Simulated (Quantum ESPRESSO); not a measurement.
## ZrO2 (Cubic zirconia): electronic free energy of the static lattice less the lowest against volume, fitted and tested on a withheld row

The database entry behind the starting cell differs from later determinations by our own check (about 0.5 % short), so it need not match the best structure at ambient conditions.

System: ZrO2 (Cubic zirconia), 1 Zr and 2 O in the cell, space group Fm-3m. From the study “ZrO2 (Cubic zirconia): how pressure shifts the optical phonon”.

Method: DFT LDA, scalar-relativistic, plane waves, GBRV ultrasoft pseudopotentials (Quantum ESPRESSO 7.5). Settings shared by all rows: cutoff 55 Ry, 8×8×8 k-mesh, fixed occupations, SCF threshold 1.00e-12 Ry.

Each row is one run; the cell is scaled evenly and the fractional positions agree within 0.0002.

The table, with one value held back (times on 4 MPI ranks of AMD EPYC 7B13 (Zen 3), shared host):

```
volume (Å³/atom)  electronic free energy of the static lattice less the lowest (meV/atom)   time
          9.9632                                                                    36.12  6.4 s
          10.281                                                                        ?  6.4 s
          10.599                                                                     0.00  6.4 s
          10.917                                                                     7.52  6.7 s
          11.235                                                                    28.91  7.1 s
```

Q: What electronic free energy of the static lattice less the lowest should the row at volume = 10.281 Å³/atom hold? Fit a suitable law to the other rows.

**Law.** Energy against volume follows the Birch–Murnaghan form, which is a polynomial in the Eulerian strain: second order (which fixes B′ at 4), a parabola in t = (V/10.599)^(−2/3) − 1. In symbols, E = c0 + c1 t + c2 t², with electronic free energy of the static lattice less the lowest in meV/atom.

**Fit.** Least squares on 4 rows gives c0 = 0.011022, c1 = 9.2248 and c2 = 20149.8.

```
volume (Å³/atom)          t  computed     fit  computed − fit
          9.9632   0.042103     36.12  36.118           0.002
          10.599          0      0.00   0.011          -0.011
          10.917  -0.019515      7.52   7.505           0.015
          11.235  -0.038105     28.91  28.916          -0.006
```

The slope vanishes at t = -2.29e-4, so the minimum lies at V = 10.599 × (1 + t)^(−3/2) = 10.6 Å³/atom. There B = V d²E/dV² = (4/9)(1 + t)² (d²E/dt²) / V = 271 GPa.

**Prediction.** At volume = 10.281 Å³/atom, t = 0.020516, so the law predicts 8.681 meV/atom. The computed value is 8.61 meV/atom, 0.071 below the prediction. The row lies between fitted rows, so this is an interpolation.

[Host names and launcher messages were left out of these logs when they were recorded.]

[Logs are printed without paths, hosts, clocks, repeated set-up lines and the standing remarks that a program may print on its own settings, such as how far it seeks lower states.]

[Hosts, paths, dates, database ids (printed as entryN), source tags and the programs' standing remarks are cut or masked in the printed files.]
